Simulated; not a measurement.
## S_F (−1) in a 72-atom cell of LaOF (P4/nmm)

Aim: the structure, spin and electronic states of S_F in LaOF (P4/nmm) with charge −1. The model is a cell of 72 host atoms with 1 F taken out and 1 S put in.

Main program and level: unnamed code; plane-wave PAW DFT, PBEsol; relaxation and single points of a defect supercell at fixed charge in a uniform background.

### Step 1. The starting structure

The cell holds 72 atoms: 24 La, 24 O, 23 F and 1 S. Cell: a = 9.034 Å, b = 11.427 Å, c = 11.556 Å, α = 90.0°, β = 90.0°, γ = 108.4°. It derives from LaOF (space group P4/nmm). Nearest the centre at fractional (0.667, 0.667, 0.500): S72 at 0.00 Å, La39 at 2.60 Å, La60 at 2.60 Å, La59 at 2.60 Å, La38 at 2.60 Å, F67 at 2.86 Å, F33 at 2.86 Å, F69 at 2.86 Å. The cell carries charge −1.

Coordinates:

```xyz
72
Lattice="8.0805 4.0402 0.0000 -8.0805 8.0805 0.0000 0.0000 0.0000 11.5557" Properties=species:S:1:pos:R:3 pbc="T T T"
La   -2.0201    4.0402    4.1375
La    2.0201    4.0402    4.1375
La    6.0603    4.0402    4.1375
La    0.0000    2.0201    1.6403
La    4.0402    2.0201    1.6403
La    4.0402    6.0603    1.6403
O     0.0000    0.0000    2.8889
O     0.0000    4.0402    2.8889
O     4.0402    4.0402    2.8889
O    -2.0201    2.0201    2.8889
O     2.0201    2.0201    2.8889
O     2.0201    6.0603    2.8889
F    -2.0201    2.0201    0.0000
F     2.0201    2.0201    0.0000
F     2.0201    6.0603    0.0000
F     0.0000    0.0000    0.0000
F     0.0000    4.0402    0.0000
F     4.0402    4.0402    0.0000
La   -2.0201    4.0402    9.9154
La    2.0201    4.0402    9.9154
La    6.0603    4.0402    9.9154
La    0.0000    2.0201    7.4182
La    4.0402    2.0201    7.4182
La    4.0402    6.0603    7.4182
O     0.0000    0.0000    8.6668
O     0.0000    4.0402    8.6668
O     4.0402    4.0402    8.6668
O    -2.0201    2.0201    8.6668
O     2.0201    2.0201    8.6668
O     2.0201    6.0603    8.6668
F    -2.0201    2.0201    5.7779
F     2.0201    2.0201    5.7779
F     2.0201    6.0603    5.7779
F     0.0000    0.0000    5.7779
F     0.0000    4.0402    5.7779
F     4.0402    4.0402    5.7779
La   -6.0603    8.0805    4.1375
La   -2.0201    8.0805    4.1375
La    2.0201    8.0805    4.1375
La   -4.0402    6.0603    1.6403
La    0.0000    6.0603    1.6403
La    0.0000   10.1006    1.6403
O    -4.0402    4.0402    2.8889
O    -4.0402    8.0805    2.8889
O     0.0000    8.0805    2.8889
O    -6.0603    6.0603    2.8889
O    -2.0201    6.0603    2.8889
O    -2.0201   10.1006    2.8889
F    -6.0603    6.0603    0.0000
F    -2.0201    6.0603    0.0000
F    -2.0201   10.1006    0.0000
F    -4.0402    4.0402    0.0000
F    -4.0402    8.0805    0.0000
F     0.0000    8.0805    0.0000
La   -6.0603    8.0805    9.9154
La   -2.0201    8.0805    9.9154
La    2.0201    8.0805    9.9154
La   -4.0402    6.0603    7.4182
La    0.0000    6.0603    7.4182
La    0.0000   10.1006    7.4182
O    -4.0402    4.0402    8.6668
O    -4.0402    8.0805    8.6668
O     0.0000    8.0805    8.6668
O    -6.0603    6.0603    8.6668
O    -2.0201    6.0603    8.6668
O    -2.0201   10.1006    8.6668
F    -6.0603    6.0603    5.7779
F    -2.0201    6.0603    5.7779
F    -2.0201   10.1006    5.7779
F    -4.0402    4.0402    5.7779
F    -4.0402    8.0805    5.7779
S     0.0000    8.0805    5.7779
```

Known beforehand: the electronic dielectric constant, (3.78, 3.78, 3.33), and the static one, (17.99, 17.99, 12.96), computed on the host (DFPT, PBEsol, on the r2SCAN cell), and a cell off the functional's own equilibrium shifts the ionic part.

The cell's shortest repeat is 9.0 Å.

### Step 2. Relaxing the atoms, PBEsol

Each atom starts 0.05 Å or so off its site in a random direction: a symmetric start keeps its symmetry, and would miss off-centre moves and Jahn–Teller distortions. Forces are taken at one point at (¼, ¼, ¼). The cell holds 1 electron more than the neutral one, with a uniform background that keeps it neutral on the whole.

File qm1.relax/input.yaml:

```yaml
crystal:
  lattice:
    - [8.08045284, 4.04022642, 0.0]
    - [-4.04022642, 4.04022642, 0.0]
    - [0.0, 0.0, 5.77785581]
  atoms:
    - { symbol: La, position: [0.16666667, 0.83333333, 0.71610369] }
    - { symbol: La, position: [0.5, 0.5, 0.71610369] }
    - { symbol: La, position: [0.83333333, 0.16666667, 0.71610369] }
    - { symbol: La, position: [0.16666667, 0.33333333, 0.28389631] }
    - { symbol: La, position: [0.5, 0.0, 0.28389631] }
    - { symbol: La, position: [0.83333333, 0.66666667, 0.28389631] }
    - { symbol: O, position: [0.0, 0.0, 0.5] }
    - { symbol: O, position: [0.33333333, 0.66666667, 0.5] }
    - { symbol: O, position: [0.66666667, 0.33333333, 0.5] }
    - { symbol: O, position: [0.0, 0.5, 0.5] }
    - { symbol: O, position: [0.33333333, 0.16666667, 0.5] }
    - { symbol: O, position: [0.66666667, 0.83333333, 0.5] }
    - { symbol: F, position: [0.0, 0.5, 0.0] }
    - { symbol: F, position: [0.33333333, 0.16666667, 0.0] }
    - { symbol: F, position: [0.66666667, 0.83333333, 0.0] }
    - { symbol: F, position: [0.0, 0.0, 0.0] }
    - { symbol: F, position: [0.33333333, 0.66666667, 0.0] }
    - { symbol: F, position: [0.66666667, 0.33333333, 0.0] }
  supercell: [1, 2, 2]
  defects: [{ substitution: { at: 71, symbol: S } }]
total_charge: -1
basis:
  ecutwfc: 420
  xc_grid: 2
hamiltonian:
  xc: pbesol
kpoints:
  mp_grid: { grid: [1, 1, 1], shift: [0.25, 0.25, 0.25] }
scf:
  occupations: { method: fixed }
  max_iter: 80
output:
  forces: true
  charged_corrections:
    epsilon: [3.78, 3.78, 3.33]
    static_epsilon: [17.99, 17.99, 12.96]
relax:
  f_tol: 0.02
  max_steps: 80
  random_displacement: { amplitude: 0.05, seed: 3876 }
checkpoint:
  write: "../qm1.relax.run"
  compress: false
  write_wavefunctions: true
  write_every: 100000
```

The run is started by

```sh
> dft run input.yaml --threads 4 --pin off --max-ram 7536MiB --backend cpu --events-out ev --progress --plain --runs-dir out
```

Numbers of over 12 decimals in the logs are rounded to 6 here.

The program printed:

```text
[... repeated set-up lines and file paths are left out, and long positions are rounded to six places ...]
Engine: dft, aarch64-unknown-linux-gnu
Pseudopotentials: kind: paw
Pseudopotential: La, paw, valence charge 11, recommended cutoff 420 eV (normal), La.paw
Pseudopotential: O, paw, valence charge 6, recommended cutoff 420 eV (normal), O.paw
Pseudopotential: F, paw, valence charge 7, recommended cutoff 420 eV (normal), F.paw
Pseudopotential: S, paw, valence charge 6, recommended cutoff 420 eV (normal), S.paw
Functional definition: PBEsol
  exchange = pbesol_x
  correlation = pbesol_c
Crystal: 72 atoms, lattice volume = 1131.773 Å³
Basis set: ecut = 420 eV, 22109 PW (Γ), exchange–correlation on 128×160×160 points (8 copies of the dense FFT grid, shifted against one another)
Bands: 360, of which v1, the nominal top of the filled ones, is band 288 counted from 1 (287 counted from 0)
Symmetry: 1 space group operations
k-points: 1
Non-local potential: La, projectors of the file, l = 0: 3, l = 1: 2, l = 2: 2, l = 3: 3
Non-local potential: O, projectors of the file, l = 0: 2, l = 1: 2, l = 2: 1
Non-local potential: F, projectors of the file, l = 0: 2, l = 1: 2, l = 2: 1
Non-local potential: S, projectors of the file, l = 0: 2, l = 1: 2, l = 2: 2
PAW form: soft (Blöchl's): semilocal exchange-correlation on the pseudo side does not see the compensation charge
PAW frozen core: La, regenerated for the run's functional, and the local potential with it (the file was generated under x = pbe(κ = 0.804, μ = 0.219515), c = pbe(β = 0.066725))
PAW frozen core: O, regenerated for the run's functional, and the local potential with it (the file was generated under x = pbe(κ = 0.804, μ = 0.219515), c = pbe(β = 0.066725))
PAW frozen core: F, regenerated for the run's functional, and the local potential with it (the file was generated under x = pbe(κ = 0.804, μ = 0.219515), c = pbe(β = 0.066725))
PAW frozen core: S, regenerated for the run's functional, and the local potential with it (the file was generated under x = pbe(κ = 0.804, μ = 0.219515), c = pbe(β = 0.066725))
PAW one-centre angular grid: La, 590 points (default); XC on 64 Gauss nodes
PAW one-centre angular grid: O, 110 points (default); XC on 64 Gauss nodes
PAW one-centre angular grid: F, 110 points (default); XC on 64 Gauss nodes
PAW one-centre angular grid: S, 110 points (default); XC on 64 Gauss nodes
Initial density: superposition of atomic densities (neutral atoms scaled as one to the charged cell's electrons: chi_scale 0, normalization atom), corrected by the library's trained network
Initial wavefunctions: pseudopotential atomic-orbital guess
Functional: x = pbesol(κ = 0.804, μ = 0.123457), c = pbesol(β = 0.046)
SCF iter   1: F=—  HF=-180763.946651 eV  |F-HF|=—  |Δ(HF+E_count)|=         —  Δρ=1.95e-2  dr2=3.38e0  ethr=1.77e-3  ⟨swp⟩=5.0  Hψ=1285  notcnv=0  defer=65
preconditioner: auto → Resta (q_TF=auto, 2.438 Å⁻¹)  ε∞=4.7  [insulator: Δε(μ)=3.704 eV  Ē_g=13.193 eV  n_scr=286 (ndim 8)  ℏωp=25.4 eV  f_vac=0.072  ε∞_Penn≈4.7]
SCF iter   2: F=—  HF=-180763.178922 eV  |F-HF|=—  |Δ(HF+E_count)|=   7.68e-1  Δρ=5.57e-3  dr2=2.65e-1  ethr=5.87e-4  ⟨swp⟩=3.0  Hψ=670  notcnv=0  defer=64
SCF iter   3: F=—  HF=-180763.129643 eV  |F-HF|=—  |Δ(HF+E_count)|=   4.93e-2  Δρ=1.52e-3  dr2=3.52e-2  ethr=4.60e-5  ⟨swp⟩=4.0  Hψ=450  notcnv=0  defer=70
SCF iter   4: F=—  HF=-180763.130682 eV  |F-HF|=—  |Δ(HF+E_count)|=   1.04e-3  Δρ=9.33e-4  dr2=9.60e-3  ethr=6.11e-6  ⟨swp⟩=4.0  Hψ=570  notcnv=0  defer=70
SCF iter   5: F=—  HF=-180763.130062 eV  |F-HF|=—  |Δ(HF+E_count)|=   6.20e-4  Δρ=2.30e-4  dr2=8.63e-4  ethr=1.67e-6  ⟨swp⟩=3.0  Hψ=627  notcnv=0  defer=70
SCF iter   6: F=—  HF=-180763.130844 eV  |F-HF|=—  |Δ(HF+E_count)|=   7.83e-4  Δρ=1.11e-4  dr2=1.46e-4  ethr=1.50e-7  ⟨swp⟩=2.0  Hψ=526  notcnv=0  defer=70
SCF iter   7: F=—  HF=-180763.130933 eV  |F-HF|=—  |Δ(HF+E_count)|=   8.89e-5  Δρ=7.92e-5  dr2=6.57e-5  ethr=2.54e-8  ⟨swp⟩=2.0  Hψ=540  notcnv=0  defer=70
SCF iter   8: F=-180763.130956 eV  HF=-180763.130950 eV  |F-HF|=6.59e-6  |Δ(HF+E_count)|=   1.62e-5  Δρ=1.52e-5  dr2=3.61e-6  ethr=1.74e-9  ⟨swp⟩=3.0  Hψ=1457  notcnv=0
SCF 1 converged in 8 iterations: F = -180763.130956 eV  dr2 = 3.61e-6
  greatest PAW one-centre occupation: 0.973 electrons in one spin orbital (limit 2), on the La atom at site 19 (counted from 0), in its partial waves of l = 0
relax step   1: F+E_penalty+E_count = -180763.13095619 eV  Δ(F+E_penalty+E_count) = +0.000e0 eV  max|allowed force component| = 1.528e0 eV/Å  Δτ_max = 0.0000 Å  (8 SCF iters, dr2 threshold 1.00e-5 eV, accepted)
[... the SCF cycles and remarks between the steps are left out from here to the last step ...]
relax step   2: F+E_penalty+E_count = -180763.68433746 eV  Δ(F+E_penalty+E_count) = -5.534e-1 eV  max|allowed force component| = 1.701e0 eV/Å  Δτ_max = 0.1942 Å  (7 SCF iters, dr2 threshold 1.00e-4 eV, accepted)
relax step   3: F+E_penalty+E_count = -180764.60982286 eV  Δ(F+E_penalty+E_count) = -9.255e-1 eV  max|allowed force component| = 4.413e-1 eV/Å  Δτ_max = 0.1657 Å  (7 SCF iters, dr2 threshold 1.00e-4 eV, accepted)
relax step   4: F+E_penalty+E_count = -180764.67129702 eV  Δ(F+E_penalty+E_count) = -6.147e-2 eV  max|allowed force component| = 3.772e-2 eV/Å  Δτ_max = 0.0490 Å  (6 SCF iters, dr2 threshold 1.31e-5 eV, accepted)
SCF iter   1: F=—  HF=-180764.673441 eV  |F-HF|=—  |Δ(HF+E_count)|=         —  Δρ=6.51e-4  dr2=3.10e-3  ethr=4.41e-6  ⟨swp⟩=5.0  Hψ=744  notcnv=0  defer=70
SCF iter   2: F=—  HF=-180764.672538 eV  |F-HF|=—  |Δ(HF+E_count)|=   9.03e-4  Δρ=2.95e-4  dr2=6.58e-4  ethr=5.38e-7  ⟨swp⟩=3.0  Hψ=636  notcnv=0  defer=70
SCF iter   3: F=—  HF=-180764.672322 eV  |F-HF|=—  |Δ(HF+E_count)|=   2.16e-4  Δρ=6.57e-5  dr2=3.74e-5  ethr=1.14e-7  ⟨swp⟩=2.0  Hψ=558  notcnv=0  defer=70
SCF iter   4: F=—  HF=-180764.672436 eV  |F-HF|=—  |Δ(HF+E_count)|=   1.14e-4  Δρ=3.01e-5  dr2=8.25e-6  ethr=6.49e-9  ⟨swp⟩=2.0  Hψ=571  notcnv=0  defer=55
SCF iter   5: F=—  HF=-180764.672435 eV  |F-HF|=—  |Δ(HF+E_count)|=   9.58e-7  Δρ=1.11e-5  dr2=1.28e-6  ethr=1.43e-9  ⟨swp⟩=2.0  Hψ=532  notcnv=0  defer=55
SCF iter   6: F=—  HF=-180764.672435 eV  |F-HF|=—  |Δ(HF+E_count)|=   4.93e-8  Δρ=4.95e-6  dr2=2.45e-7  ethr=2.23e-10  ⟨swp⟩=2.0  Hψ=560  notcnv=0  defer=56
SCF iter   7: F=-180764.672435 eV  HF=-180764.672435 eV  |F-HF|=8.79e-9  |Δ(HF+E_count)|=   1.13e-8  Δρ=8.13e-7  dr2=1.10e-8  ethr=1.74e-11  ⟨swp⟩=4.0  Hψ=1193  notcnv=0
SCF 5 converged in 7 iterations: F = -180764.672435 eV  dr2 = 1.10e-8
relax step   5: F+E_penalty+E_count = -180764.67243530 eV  Δ(F+E_penalty+E_count) = -1.138e-3 eV  max|allowed force component| = 5.694e-3 eV/Å  Δτ_max = 0.0105 Å  (7 SCF iters, accepted)
NSCF: frozen V_eff on 1 k-points
the band table was solved once a step of the walk had ended and its energy, with any forces and stress, was formed, with the checks that follow a solve (1873 applications of the Hamiltonian). They found nothing against the state; [...]
SCF converged after 7 iterations
Free energy (F): -180764.672435 eV
Harris-Foulkes:  -180764.672435 eV  (|F-HF|=8.79e-9)
Internal energy: -180764.672435 eV  (E = F + TS)
E sigma→0 (E₀):  -180764.672435 eV
Fermi energy:    9.026699 eV
--- Per-component energies (eV) ---
  E_band       = -915.366196
  E_kinetic    = 13733.001290
  E_local      = -28811.836623  (includes V_loc(G=0)·N_el)
  E_nonlocal   = 5241.560083
  E_hartree    = 10574.919982
  E_xc         = -7026.149544
  E_vxc        = -8265.969381  (∫ρ·V_xc dr)
  E_paw        = -136604.009450  (= ΣΔE_a)
  E_vpaw       = -3962.067576  (= ΣTr[D̂ρ^β])
  E_aug_tail   = 0.105134  (compensation charges beyond the density's cutoff)
  E_ewald      = -37878.216573
  E_core_change = 5.953267  (= ΣΔE_core)
  E_smearing   = -0.000000  (= −TS)
  E_closure    = -0.000000  (closes the sum)
  E_deformation_potential = -18.855222  (in the stress; not in F)
  Σ components = -180764.672435   (vs F -180764.672435, Δ=0.00e0)
--- Forces (eV/Å), atoms counted from 1 ---
  atom   1  La     0.00098568     0.00245820     0.00102623
  atom   2  La    -0.00115370    -0.00051332    -0.00177692
  [... 30 atoms left out ...]
  atom  33  F      0.00244271    -0.00078713     0.00343709
  [... 4 atoms left out ...]
  atom  38  La     0.00135932     0.00114236    -0.00080245
  atom  39  La    -0.00345716     0.00279062     0.00026970
  [... 19 atoms left out ...]
  atom  59  La     0.00051679     0.00354504    -0.00506082
  atom  60  La    -0.00254061    -0.00193441    -0.00569446
  [... 2 atoms left out ...]
  atom  63  O      0.00057062    -0.00253127     0.00468015
  [... 3 atoms left out ...]
  atom  67  F      0.00187361    -0.00177735     0.00099199
  atom  68  F     -0.00233257    -0.00078505     0.00299801
  atom  69  F     -0.00196594    -0.00047973     0.00422288
  [... 2 atoms left out ...]
  atom  72  S      0.00034196     0.00111145     0.00265105
  max |Σ_I F_I| component: 2.59e-5 eV/Å
--- Charged-cell corrections in eV (Makov–Payne, q = -1.000 e, ε = [17.990, 17.990, 12.960]) ---
  F (periodic)     = -180764.672435  (uncorrected; the corrections below are reported, never added to it)
  E_corr1          = +0.116269  (monopole, q²α_M/2ε̄L, of the cell on which ε is isotropic)
  F Makov-Payne    = -180764.556166  (F + E_corr1; no measured alignment; for a localised charge, not one spread in a band: unchecked)
  no potential alignment in this run, which stands beside a crystal: run the host's input off dft write-host-input, and read the two finished runs by dft place-levels (neither reads a slab, a wire or a sheet, whose cell leaves a vacuum)
--- Band table (eV) ---
  k-point 0: bands = ["-21.2604", "-21.2179", "-21.2055", "-21.1714", [... 352 left out ...] "13.8480", "13.8513", "13.8523", "13.8539"]
--- Relaxed structure (5 steps of the walk, 5 accepted, 0 SCFs on fresh bases) ---
  F+E_penalty+E_count = -180764.67243530 eV   max|allowed force component| = 5.694e-3 eV/Å
  atoms:
    - { symbol: La, position: [0.167517, 0.416985, 0.357760] }
    - { symbol: La, position: [0.500869, 0.250571, 0.359221] }
    [... 30 atoms left out ...]
    - { symbol: F, position: [0.661680, 0.400167, 0.501266] }
    [... 4 atoms left out ...]
    - { symbol: La, position: [0.496320, 0.751845, 0.350712] }
    - { symbol: La, position: [0.837454, 0.581053, 0.350693] }
    [... 19 atoms left out ...]
    - { symbol: La, position: [0.495535, 0.495452, 0.648322] }
    - { symbol: La, position: [0.838344, 0.837565, 0.648326] }
    [... 2 atoms left out ...]
    - { symbol: O, position: [0.666948, 0.666536, 0.760163] }
    [... 3 atoms left out ...]
    - { symbol: F, position: [0.023782, 0.755726, 0.499507] }
    - { symbol: F, position: [0.310161, 0.577351, 0.499429] }
    - { symbol: F, position: [0.672185, 0.932870, 0.501293] }
    [... 2 atoms left out ...]
    - { symbol: S, position: [0.666955, 0.666505, 0.499736] }
```

It took 2 min on 4 threads of Arm Neoverse V2, shared host; peak memory 2.5 GiB.

Step by step:

| step | energy less that of the first step (eV) | largest force component (eV/Å) |
| --- | --- | --- |
| 1 | 0.0000 | 1.5284 |
| 2 | -0.5534 | 1.7008 |
| 3 | -1.4789 | 0.4413 |
| 4 | -1.5403 | 0.0377 |
| 5 | -1.5415 | 0.0057 |

The atoms that moved most (Å, from the sites as typed, ahead of the random displacement, the mean shift of all atoms taken out):

| atom | dx | dy | dz | length |
| --- | --- | --- | --- | --- |
| F67 | 0.142 | 0.143 | -0.003 | 0.202 |
| F68 | -0.142 | -0.142 | -0.004 | 0.201 |
| F69 | -0.090 | 0.154 | 0.018 | 0.179 |
| F33 | 0.090 | -0.153 | 0.017 | 0.178 |
| O45 | 0.000 | -0.001 | -0.136 | 0.136 |
| O63 | 0.000 | 0.000 | 0.120 | 0.120 |
| La39 | 0.048 | -0.001 | -0.082 | 0.096 |
| La38 | -0.048 | 0.000 | -0.082 | 0.095 |

The largest force component ends at 0.0057 eV/Å, within the tolerance of 0.02 eV/Å. The energy fell by 1.54 eV, counted from the randomly displaced start.

Neighbours of S72 at the end:

| atom | distance (Å) |
| --- | --- |
| La39 | 2.691 |
| La38 | 2.691 |
| La60 | 2.693 |
| La59 | 2.693 |
| O63 | 3.009 |
| O45 | 3.024 |
| F33 | 3.029 |
| F69 | 3.029 |
| F68 | 3.058 |
| F67 | 3.058 |

(Part 1 of 2 ends here.)

[Logs are printed without paths, hosts, clocks, repeated set-up lines and the standing remarks that a program may print on its own settings, such as how far it seeks lower states.]

[Hosts, paths, dates, database ids (printed as entryN), source tags and the programs' standing remarks are cut or masked in the printed files.]

[A defect's name tells the site on which it was built; relaxed atoms can leave that site.]

[For some hosts the program warned that the k-mesh of the response run may be too coarse for force constants and the static dielectric constant; such warnings are not shown here.]
